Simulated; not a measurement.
## CuAgO2: parallel and opposed starts

Does CuAgO2 prefer parallel or opposed moments?

Main program and level: unnamed code; PBEsol with U = 6 eV on Cu d; plane-wave spin-polarised DFT, collinear, PAW, self-consistent single point; PAW set soft_1.

### Step 1. The structure

Symmetry: R-3m, No. 166, trigonal system. Conventional cell: a = 3.039 Å, b = 3.039 Å, c = 18.590 Å, α = 90.00°, β = 90.00°, γ = 120.00°. Cu has 6 O at 2.04 Å nearest. Nearest to Ag lie 2 O at 2.07 Å. O has 3 Cu at 2.04 Å and 1 Ag at 2.07 Å nearest. Farther neighbours and most contacts between anions are not listed.

### Step 2. Run 1 (ferro +)

The first start has every moment pointing the same way.

Contents of input.yaml:

```yaml
crystal:
  lattice:
    - [1.5195505, 0.8773128902, 6.1966666667]
    - [-1.5195505, 0.8773128902, 6.1966666667]
    - [0.0, -1.7546257804, 6.1966666667]
  atoms:
    - { symbol: Cu, position: [0.5, 0.5, 0.5], spin: 1.0 }
    - { symbol: Ag, position: [0.0, 0.0, 0.0] }
    - { symbol: O, position: [0.1112, 0.1112, 0.1112] }
    - { symbol: O, position: [0.8888, 0.8888, 0.8888] }
magnetization:
  spin_polarized: true
kpoints:
  mp_grid: { grid: [10, 10, 10] }
hamiltonian:
  xc: pbesol
  hubbard:
    sites: [{ species: Cu, l: d, u_eff: 6.0 }]
    projectors: ortho-atomic
  pseudopotentials: { kind: paw, paw: { folder: soft_1 }, xc_functional: pbe }
scf:
  occupations: { method: fermi_dirac, width: 0.05 }
checkpoint:
  write: ground.run
  compress: false
  write_wavefunctions: false
  write_every: 100000
output:
  write_density: true
  write_potential: true
  elf: true
  volumetric_format: npy
```

Launch:

```
dft run input.yaml --threads 4 --pin off --max-ram 8192MiB --backend cpu --events-out ev --progress --plain --runs-dir out
```

Numbers of over 12 decimals in the logs are rounded to 6 here.

The program printed:

```text
basis.fft_grid_basis auto: the FFT boxes are laid along the combinations [[1, -1, 0], [0, 1, 0], [0, -1, 1]] of the cell's own vectors, 3.039, 6.440 and 3.039 Å long. The dense box has 24×45×24 points. Along the cell's own vectors, as sized, it would have 45×45×45, 3.52 times as many. Of the 12 symmetry operations that the crystal satisfies within crystal.symmetry.tolerance (time reversal apart; of a slab, those that [...]
Engine: dft, x86_64-unknown-linux-gnu
Pseudopotentials: kind: paw
Pseudopotential: Cu, paw, valence charge 19, recommended cutoff 420 eV (normal), soft_1/Cu.paw
Pseudopotential: Ag, paw, valence charge 19, recommended cutoff 420 eV (normal), soft_1/Ag.paw
Pseudopotential: O, paw, valence charge 6, recommended cutoff 420 eV (normal), soft_1/O.paw
Functional definition: PBEsol
  exchange = pbesol_x
  correlation = pbesol_c
Crystal: 4 atoms, lattice volume = 49.565 Å³
Basis set: ecut = 420 eV, 951 PW (Γ), FFT grids on a1−a2, a2, −a2+a3
Bands: 31, of which v1, the nominal top of the filled ones, is band 25 counted from 1 (24 counted from 0)
Symmetry: 12 space group operations
Space group: R-3m (ITA 166), of the structure as read, at distance tolerance 3.7e-5 Å
Magnetic group: BNS 166.97 (UNI 1327), of the structure as read, at distance tolerance 3.7e-5 Å
k-points: 116 of 1000
Non-local potential: Cu, projectors of the file, l = 0: 3, l = 1: 2, l = 2: 3, l = 3: 1
Non-local potential: Ag, projectors of the file, l = 0: 3, l = 1: 2, l = 2: 2, l = 3: 1
Non-local potential: O, projectors of the file, l = 0: 2, l = 1: 2, l = 2: 1
PAW form: soft (Blöchl's): semilocal exchange-correlation on the pseudo side does not see the compensation charge
PAW frozen core: Cu, regenerated for the run's functional, and the local potential with it (the file was generated under x = pbe(κ = 0.804, μ = 0.219515), c = pbe(β = 0.066725))
PAW frozen core: Ag, regenerated for the run's functional, and the local potential with it (the file was generated under x = pbe(κ = 0.804, μ = 0.219515), c = pbe(β = 0.066725))
PAW frozen core: O, regenerated for the run's functional, and the local potential with it (the file was generated under x = pbe(κ = 0.804, μ = 0.219515), c = pbe(β = 0.066725))
PAW one-centre angular grid: Cu, 590 points (default); XC on 64 Gauss nodes
PAW one-centre angular grid: Ag, 590 points (default); XC on 64 Gauss nodes
PAW one-centre angular grid: O, 110 points (default); XC on 64 Gauss nodes
Initial density: superposition of atomic densities (chi_scale 0.1, normalization cell, long waves kept (reshape's long-wave potential 0.65 eV rms))
Starting moments: Σ|m| = 1 μB on 1 of 4 sites
Initial wavefunctions: pseudopotential atomic-orbital guess
Functional: x = pbesol(κ = 0.804, μ = 0.123457), c = pbesol(β = 0.046)
SCF iter   1: F=—  HF=-15228.260444 eV  |F-HF|=—  |Δ(HF+E_count)|=         —  Δρ=7.46e-2 (↑7.46e-2 ↓5.89e-2)  dr2=8.10e0  dr2_m=8.05e-1  M=0.643 μB ∫|m|=0.654 μB  β_m=0.30  ethr=3.10e-3  ⟨swp⟩=5.7  Hψ=26229  notcnv=0
preconditioner: auto → Kerker (q_TF=auto, 2.732 Å⁻¹)  [metal: Δε(μ)=0.010 eV  Ē_g=12.348 eV  σ=0.050 eV  W_gap=0.05  n_scr=16 (ndim 8)  ℏωp=30.8 eV  f_vac=0.011  D(μ)=2.26/eV (n_scr^D=22)]
spin=Collinear: Kerker preconditioning applied to the charge; magnetization (m = ρ↑ − ρ↓) channel mixes plain (no charge-response kernel on spin).
SCF iter   2: F=—  HF=-15227.621588 eV  |F-HF|=—  |Δ(HF+E_count)|=   6.39e-1  Δρ=4.28e-2 (↑4.28e-2 ↓3.02e-2)  dr2=3.36e0  dr2_m=2.75e-1  M=0.842 μB ∫|m|=0.848 μB  β_m=0.30  ethr=3.10e-3  ⟨swp⟩=3.0  Hψ=14127  notcnv=0  defer=182
SCF iter   3: F=—  HF=-15227.476290 eV  |F-HF|=—  |Δ(HF+E_count)|=   1.45e-1  Δρ=2.47e-2 (↑2.47e-2 ↓1.45e-2)  dr2=9.50e-1  dr2_m=1.13e-1  M=1.083 μB ∫|m|=1.089 μB  β_m=0.30  ethr=3.10e-3  ⟨swp⟩=3.0  Hψ=13314  notcnv=0  defer=220
SCF iter   4: F=—  HF=-15227.360649 eV  |F-HF|=—  |Δ(HF+E_count)|=   1.16e-1  Δρ=1.61e-2 (↑1.61e-2 ↓1.21e-2)  dr2=3.72e-1  dr2_m=7.51e-2  M=1.219 μB ∫|m|=1.228 μB  β_m=0.30  ethr=1.90e-3  ⟨swp⟩=2.1  Hψ=9646  notcnv=0  defer=231
SCF iter   5: F=—  HF=-15227.287771 eV  |F-HF|=—  |Δ(HF+E_count)|=   7.29e-2  Δρ=3.17e-2 (↑1.32e-2 ↓3.17e-2)  dr2=4.31e-1  dr2_m=9.59e-2  M=1.134 μB ∫|m|=1.151 μB  β_m=0.30  ethr=7.43e-4  ⟨swp⟩=2.8  Hψ=11028  notcnv=0  defer=231
SCF iter   6: F=—  HF=-15227.333003 eV  |F-HF|=—  |Δ(HF+E_count)|=   4.52e-2  Δρ=1.75e-2 (↑1.23e-2 ↓1.75e-2)  dr2=1.20e-1  dr2_m=4.61e-2  M=1.254 μB ∫|m|=1.272 μB  β_m=1.00  ethr=7.43e-4  ⟨swp⟩=2.0  Hψ=9050  notcnv=0  defer=231
SCF iter   7: F=—  HF=-15227.385576 eV  |F-HF|=—  |Δ(HF+E_count)|=   5.26e-2  Δρ=9.32e-3 (↑9.32e-3 ↓3.91e-3)  dr2=2.81e-2  dr2_m=1.58e-2  M=1.396 μB ∫|m|=1.426 μB  β_m=1.00  ethr=2.39e-4  ⟨swp⟩=2.1  Hψ=12169  notcnv=0  defer=232
SCF iter   8: F=—  HF=-15227.394719 eV  |F-HF|=—  |Δ(HF+E_count)|=   9.14e-3  Δρ=5.23e-3 (↑5.23e-3 ↓5.12e-3)  dr2=2.61e-3  dr2_m=1.15e-2  M=1.505 μB ∫|m|=1.541 μB  β_m=1.00  ethr=5.62e-5  ⟨swp⟩=1.5  Hψ=9608  notcnv=0  defer=232
SCF iter   9: F=—  HF=-15227.407739 eV  |F-HF|=—  |Δ(HF+E_count)|=   1.30e-2  Δρ=6.57e-3 (↑2.49e-3 ↓6.57e-3)  dr2=9.31e-3  dr2_m=8.04e-3  M=1.587 μB ∫|m|=1.625 μB  β_m=1.00  ethr=5.22e-6  ⟨swp⟩=2.0  Hψ=13316  notcnv=0  defer=232
SCF iter  10: F=—  HF=-15227.418824 eV  |F-HF|=—  |Δ(HF+E_count)|=   1.11e-2  Δρ=7.22e-3 (↑2.63e-3 ↓7.22e-3)  dr2=2.81e-2  dr2_m=5.41e-3  M=1.653 μB ∫|m|=1.694 μB  β_m=1.00  ethr=5.22e-6  ⟨swp⟩=2.3  Hψ=11730  notcnv=0  defer=232
[...]
Mixer restart at iter 16: flushing history
spin-set hold released at iteration 16 (site moments' squared step at or under half its running peak, from the soft ceiling on): the magnetisation degrees of freedom join the quasi-Newton model from the next iteration; the mixer history was flushed
SCF iter  17: F=—  HF=-15227.448991 eV  |F-HF|=—  |Δ(HF+E_count)|=   1.52e-3  Δρ=7.21e-4 (↑6.55e-4 ↓7.21e-4)  dr2=4.92e-4  dr2_m=1.45e-4  M=1.767 μB ∫|m|=1.822 μB  β_m=0.48  ethr=5.22e-6  ⟨swp⟩=2.0  Hψ=10014  notcnv=0  defer=232
SCF iter  18: F=—  HF=-15227.451002 eV  |F-HF|=—  |Δ(HF+E_count)|=   2.01e-3  Δρ=2.96e-3 (↑7.29e-4 ↓2.96e-3)  dr2=4.36e-3  dr2_m=1.06e-3  M=1.786 μB ∫|m|=1.843 μB  β_m=0.15  ethr=9.84e-7  ⟨swp⟩=2.0  Hψ=11890  notcnv=0  defer=232  recentre
SCF iter  19: F=—  HF=-15227.450313 eV  |F-HF|=—  |Δ(HF+E_count)|=   6.90e-4  Δρ=5.83e-4 (↑5.83e-4 ↓5.39e-4)  dr2=2.04e-4  dr2_m=1.22e-4  M=1.776 μB ∫|m|=1.832 μB  β_m=0.40  ethr=9.84e-7  ⟨swp⟩=2.0  Hψ=12509  notcnv=0  defer=232
SCF iter  20: F=—  HF=-15227.450962 eV  |F-HF|=—  |Δ(HF+E_count)|=   6.50e-4  Δρ=3.04e-4 (↑1.47e-4 ↓3.04e-4)  dr2=5.24e-5  dr2_m=1.05e-5  M=1.791 μB ∫|m|=1.850 μB  β_m=0.70  ethr=4.08e-7  ⟨swp⟩=2.1  Hψ=12069  notcnv=0  defer=232
SCF iter  21: F=—  HF=-15227.450975 eV  |F-HF|=—  |Δ(HF+E_count)|=   1.29e-5  Δρ=2.28e-4 (↑1.03e-4 ↓2.28e-4)  dr2=2.37e-5  dr2_m=5.97e-6  M=1.790 μB ∫|m|=1.849 μB  β_m=0.85  ethr=1.05e-7  ⟨swp⟩=2.0  Hψ=9784  notcnv=0  defer=232
SCF iter  22: F=—  HF=-15227.450975 eV  |F-HF|=—  |Δ(HF+E_count)|=   5.70e-8  Δρ=1.09e-4 (↑4.83e-5 ↓1.09e-4)  dr2=2.78e-6  dr2_m=2.17e-6  M=1.790 μB ∫|m|=1.849 μB  β_m=0.84  ethr=4.75e-8  ⟨swp⟩=2.0  Hψ=10258  notcnv=0  defer=232
SCF iter  23: F=—  HF=-15227.450978 eV  |F-HF|=—  |Δ(HF+E_count)|=   2.30e-6  Δρ=5.82e-5 (↑1.31e-5 ↓5.82e-5)  dr2=2.12e-6  dr2_m=3.39e-7  M=1.790 μB ∫|m|=1.850 μB  β_m=0.92  ethr=5.56e-9  ⟨swp⟩=2.0  Hψ=10554  notcnv=0  defer=232
SCF iter  24: F=—  HF=-15227.450978 eV  |F-HF|=—  |Δ(HF+E_count)|=   9.98e-8  Δρ=4.00e-5 (↑1.31e-5 ↓4.00e-5)  dr2=8.66e-7  dr2_m=1.50e-7  M=1.790 μB ∫|m|=1.850 μB  β_m=0.87  ethr=4.24e-9  ⟨swp⟩=1.0  Hψ=6960  notcnv=0  defer=232
SCF iter  25: F=-15227.450978 eV  HF=-15227.450978 eV  |F-HF|=3.74e-8  |Δ(HF+E_count)|=   7.90e-8  Δρ=5.97e-6 (↑2.66e-6 ↓5.97e-6)  dr2=4.28e-8  dr2_m=3.38e-9  M=1.790 μB ∫|m|=1.850 μB  ethr=2.00e-10  ⟨swp⟩=6.7  Hψ=22596  notcnv=0
SCF 1 converged in 25 iterations: F = -15227.450978 eV  dr2 = 4.28e-8
  greatest PAW one-centre occupation: 1.001 electrons in one spin orbital (limit 2), on the Ag atom at site 1 (counted from 0), in its partial waves of l = 0
SCF converged after 25 iterations
Magnetization: 1.7905 μB (25.8952 up, 24.1048 down)
Absolute magnetization: 1.8479 μB (∫|ρ↑−ρ↓|, with the PAW one-centre terms)
Spin contamination: 0.0189 ħ² per cell (⟨S²⟩ above its minimum at these occupations)
Per-site moments (μB) at R_I (Å): [(0.743033, 0.839509), (0.064811, 0.852723), (0.455126, 0.839509), (0.455126, 0.839509)]
Free energy (F): -15227.450978 eV
Harris-Foulkes:  -15227.450978 eV  (|F-HF|=3.74e-8)
Internal energy: -15227.439437 eV  (E = F + TS)
E sigma→0 (E₀):  -15227.445207 eV
Entropy (-TS):   -0.011540 eV (-2.885 meV/atom)
Fermi energy:    10.261999 eV
--- Per-component energies (eV) ---
  E_band       = -815.889098
  E_kinetic    = 1052.290751
  E_local      = -8493.417157  (includes V_loc(G=0)·N_el)
  E_nonlocal   = 1026.319409
  E_hartree    = 3698.165917
  E_xc         = -363.892458
  E_vxc        = -465.737033  (∫ρ·V_xc dr)
  E_hubbard    = 1.443017  (on-site DFT+U / exact-exchange correction)
  E_vhub       = -25.030402  (the Hubbard potential's part of the band-sum identity)
  E_paw        = -5969.974490  (= ΣΔE_a)
  E_vpaw       = -1306.655051  (= ΣTr[D̂ρ^β])
  E_aug_tail   = 0.002847  (compensation charges beyond the density's cutoff)
  E_ewald      = -6178.976792
  E_core_change = 0.599519  (= ΣΔE_core)
  E_smearing   = -0.011540  (= −TS)
  E_closure    = 0.000000  (closes the sum)
  Σ components = -15227.450978   (vs F -15227.450978, Δ=0.00e0)
--- Band table (eV; the first three rows and the last of 232) ---
  k-point 0 ↑: bands = [... 21 lower, 7.5898, 8.5222, 8.5222, 10.2605, 10.2605, 11.8827, 16.4918, 17.7375, ... 2 higher]
  k-point 1 ↑: bands = [... 21 lower, 7.7180, 8.2042, 8.5475, 10.0082, 10.1858, 12.1223, 16.8465, 17.9688, ... 2 higher]
  k-point 2 ↑: bands = [... 21 lower, 7.5134, 8.0969, 8.5708, 9.4381, 10.0171, 12.5615, 17.6662, 18.6127, ... 2 higher]
  k-point 115 ↓: bands = [... 21 lower, 7.6524, 9.8868, 9.8868, 11.4730, 11.4730, 13.8627, 15.0031, 19.1422, ... 2 higher]
Occupation matrices written to <dir>
```

Elapsed: 6.8 s, on 4 threads of Intel Xeon 6975P-C (Granite Rapids), shared host; peak memory 0.63 GiB; 23 s of CPU time.

The column dr2 measures how far the density is from self-consistency, as an energy; F and HF (Harris–Foulkes) agree once it is small.

Site moment by atom:

```
atom  site moment (μB)
 Cu1             0.743
 Ag2             0.065
  O3             0.455
  O4             0.455
```

The run ends ferromagnetic, with moments up to 0.743 μB.

Spin density in the ac plane of the conventional cell at fractional y = 0.333, with atoms of Cu and Ag and O within 0.2 Å of it.

Ten even steps from '0' (0.0 e/Å³) to '9' (1.5 e/Å³), each cell a mean:
```
00000000000000
00000000000000
00000000000000
00000001598200
00000001354100
00000000000000
00000000000000
00000000000000
00000000000000
00000000000000
00000000000000
00000000000000
00000000111000
00000001233200
00000000000000
00000000000000
00000000000000
00000000000000
00000001343210
00000000000000
00000000000000
00000000000000
00000000000000
00000000000000
```
Columns run along a (3.0 Å), rows up along c (18.6 Å), edges of the conventional cell, whose origin can differ from the input's. Atoms in or near the plane, at fractional coordinates: Cu at (0.67, 0.83), Ag at (0.67, 0.33), O at (0.67, 0.44), O at (0.67, 0.22).

Valence density in the ac plane of the conventional cell at fractional y = 0.333, with atoms of Cu and Ag and O within 0.2 Å of it. It is the smooth field of the valence electrons, not physical close to the nuclei.

Ten steps, logarithmic in the rise over the least value, from '0' (0 e/Å³) to '9' (34 e/Å³), each cell a mean:
```
12221100000001
00000000000000
11111101111100
11111136899742
11111125788632
11111000000000
00000000000000
12222100000001
12221100000000
00000000000000
11111000000000
11111100000000
11111123444321
00000124566532
00000012233211
10001246787653
10001235677642
00000012333211
10000124666532
11111112333221
11111100000000
11111000000000
00000000000000
12222100000001
```
Columns run along a (3.0 Å), rows up along c (18.6 Å), edges of the conventional cell, whose origin can differ from the input's. Atoms in or near the plane, at fractional coordinates: Cu at (0.67, 0.83), Ag at (0.67, 0.33), O at (0.67, 0.44), O at (0.67, 0.22).

ELF in the ac plane of the conventional cell at fractional y = 0.333, with atoms of Cu and Ag and O within 0.2 Å of it. It is the smooth field of the valence electrons, not physical close to the nuclei.

Ten even steps from '_' (0.02) to '@' (0.78), each cell a mean:
```
::------::::..............::
::::::::::..______________..
==**####++--..............::
..::::::::....::--++==::....
::--==--::::....::----::....
==******++--....________..::
..::::::....______________..
----------::::............::
::------::::..............::
::::::::::..______________..
==******++--::__________..::
..::::::....................
::........--++%%%%%%%%%%##==
--..____::**%%@@%%##%%@@@@##
..______..::--====++====--::
::......::--==**##%%##**++==
::......::--==++******++==--
..______..::==++******++==--
==..__..::**@@@@%%####@@@@%%
..........::==**######**++--
::::----::....__________....
==******++--..__________..::
..::::::....______________..
----------::::............::
```
Columns run along a (3.0 Å), rows up along c (18.6 Å), edges of the conventional cell, whose origin can differ from the input's. Atoms in or near the plane, at fractional coordinates: Cu at (0.67, 0.83), Ag at (0.67, 0.33), O at (0.67, 0.44), O at (0.67, 0.22).

### Step 3. Order 2, typed as antiferro q=(0,0,1/2) +−

Wavevectors q are in fractions of the reciprocal vectors of the first cell as typed.

Now an order with opposed moments, at the same cutoff and smearing.

To compare like with like, the orbital state of the lowest run so far is carried over.

This order needs a doubled cell of 8 atoms.

Contents of input.yaml:

```yaml
crystal:
  lattice:
    - [1.5195505, 0.8773128902, 6.1966666667]
    - [-1.5195505, 0.8773128902, 6.1966666667]
    - [0.0, -3.5092515608, 12.3933333334]
  atoms:
    - { symbol: Cu, position: [0.5, 0.5, 0.25], spin: 1.0 }
    - { symbol: Cu, position: [0.5, 0.5, 0.75], spin: -1.0 }
    - { symbol: Ag, position: [0.0, 0.0, 0.0] }
    - { symbol: Ag, position: [0.0, 0.0, 0.5] }
    - { symbol: O, position: [0.1112, 0.1112, 0.0556] }
    - { symbol: O, position: [0.1112, 0.1112, 0.5556] }
    - { symbol: O, position: [0.8888, 0.8888, 0.4444] }
    - { symbol: O, position: [0.8888, 0.8888, 0.9444] }
magnetization:
  spin_polarized: true
kpoints:
  mp_grid: { grid: [10, 10, 5] }
hamiltonian:
  xc: pbesol
  hubbard:
    occupation_matrices:
      a0_more:
        matrix:
          - [0.9971, 0.0, 0.0, 0.0, 0.0]
          - [0.0, 0.9941, 0.0, 0.0, -0.0035]
          - [0.0, 0.0, 0.9941, -0.0035, 0.0]
          - [0.0, 0.0, -0.0035, 0.994, 0.0]
          - [0.0, -0.0035, 0.0, 0.0, 0.994]
      a0_less:
        matrix:
          - [0.9949, 0.0, 0.0, 0.0, 0.0]
          - [0.0, 0.7948, 0.0, 0.0, -0.1559]
          - [0.0, 0.0, 0.7948, -0.1559, 0.0]
          - [0.0, 0.0, -0.1559, 0.8737, 0.0]
          - [0.0, -0.1559, 0.0, 0.0, 0.8737]
    sites:
      - { site: 0, l: d, u_eff: 6.0, starting_ns: [{ spin: up, occupation_matrix: a0_more }, { spin: down, occupation_matrix: a0_less }] }
      - { site: 1, l: d, u_eff: 6.0, starting_ns: [{ spin: up, occupation_matrix: a0_less }, { spin: down, occupation_matrix: a0_more }] }
    projectors: ortho-atomic
  pseudopotentials: { kind: paw, paw: { folder: soft_1 }, xc_functional: pbe }
scf:
  occupations: { method: fermi_dirac, width: 0.05 }
  lower_state_search: "off"
checkpoint:
  write: ground.run
  compress: false
  write_wavefunctions: false
  write_every: 100000
```

The program printed:

```text
[...]
Crystal: 8 atoms, lattice volume = 99.131 Å³
Basis set: ecut = 420 eV, 1917 PW (Γ), FFT grids on a1−a2, a2, −a1−a2+a3
Bands: 62, of which v1, the nominal top of the filled ones, is band 50 counted from 1 (49 counted from 0)
Symmetry: 4 space group operations
[...]
k-points: 141 of 500
[...]
Starting moments: Σ|m| = 2 μB on 2 of 8 sites
Starting magnetic order: antiferromagnet; a translation exchanges its spin sublattices: spin-degenerate at every k-point
[...]
SCF iter   1: F=—  HF=-30457.308455 eV  |F-HF|=—  |Δ(HF+E_count)|=         —  Δρ=6.21e-2 (↑6.21e-2 ↓6.21e-2)  dr2=1.96e1  dr2_m=1.54e-1  M=0.000 μB ∫|m|=2.212 μB  β_m=0.30  ethr=3.10e-3  ⟨swp⟩=5.2  Hψ=28576  notcnv=0  defer=29
[...]
SCF iter  12: F=—  HF=-30454.812764 eV  |F-HF|=—  |Δ(HF+E_count)|=   3.07e-3  Δρ=4.34e-4 (↑4.34e-4 ↓4.34e-4)  dr2=2.74e-4  dr2_m=2.34e-5  M=0.000 μB ∫|m|=2.468 μB  β_m=0.30  ethr=4.59e-6  ⟨swp⟩=2.4  Hψ=11785  notcnv=0  defer=593
[...]
spin-set hold released at iteration 12 (site moments contracting): the magnetisation degrees of freedom join the quasi-Newton model from the next iteration; the mixer history was flushed
SCF iter  13: F=—  HF=-30454.814691 eV  |F-HF|=—  |Δ(HF+E_count)|=   1.93e-3  Δρ=1.31e-3 (↑1.31e-3 ↓1.31e-3)  dr2=2.96e-3  dr2_m=6.58e-4  M=0.000 μB ∫|m|=2.492 μB  β_m=0.30  ethr=2.74e-7  ⟨swp⟩=2.0  Hψ=15669  notcnv=0  defer=593
[...]
SCF iter  24: F=-30454.817421 eV  HF=-30454.817421 eV  |F-HF|=1.28e-8  |Δ(HF+E_count)|=   2.58e-9  Δρ=2.76e-6 (↑2.76e-6 ↓2.76e-6)  dr2=1.76e-8  dr2_m=2.87e-9  M=0.000 μB ∫|m|=2.531 μB  ethr=7.81e-11  ⟨swp⟩=1.0  Hψ=17455  notcnv=0
SCF 1 converged in 24 iterations: F = -30454.817421 eV  dr2 = 1.76e-8
[...]
SCF converged after 24 iterations
Magnetization: 0.0000 μB (50.0000 up, 50.0000 down)
Absolute magnetization: 2.5755 μB (∫|ρ↑−ρ↓|, with the PAW one-centre terms)
[...]
Per-site moments (μB) at R_I (Å): [(0.712637, 0.839509), (-0.712637, 0.839509), (1.980089570958845e-16, 0.852723), (-1.9938044802211051e-16, 0.852723), (0.153710, 0.839509), (-0.153710, 0.839509), (0.153710, 0.839509), (-0.153710, 0.839509)]
Free energy (F): -30454.817421 eV
[...]
Internal energy: -30454.795030 eV  (E = F + TS)
E sigma→0 (E₀):  -30454.806226 eV
Entropy (-TS):   -0.022391 eV (-2.799 meV/atom)
Fermi energy:    10.333173 eV
[...]
--- Specified on-site occupations, and those of the state reported ---
  electrons in the specified blocks: 18.6104 specified, 18.6007 found
  site 1 (l=d) ↓: largest change of an orbital's occupation 0.0086; electrons 4.9733 specified, 4.9595 found; spectral distance 0.0089
  site 0 (l=d) ↑: largest change of an orbital's occupation 0.0086; electrons 4.9733 specified, 4.9595 found; spectral distance 0.0089
[...]
Occupation matrices written to <dir>
```

Run time: 14 s. Hardware: 4 threads; peak memory 1.4 GiB; 54 s of CPU time.

Site moment by atom:

```
atom  site moment (μB)
 Cu1             0.713
 Cu2            -0.713
 Ag3             0.000
 Ag4             0.000
  O5             0.154
  O6            -0.154
  O7             0.154
  O8            -0.154
```

The run ends antiferromagnetic, with moments up to 0.713 μB, 10.6 meV an atom above the first run in free energy.

(Part 1 of 2 ends here.)

[Logs and program files are shortened in this print: banners, set-up blocks, solver, clock and traceback lines can be left out without a mark of their own.]

[Logs are printed without paths, hosts, clocks, repeated set-up lines and the standing remarks that a program may print on its own settings, such as how far it seeks lower states.]

[Hosts, paths, dates, database ids (printed as entryN), source tags and the programs' standing remarks are cut or masked in the printed files.]

[Where a cell is said to come from a database of computed structures, the database is the Materials Project.]
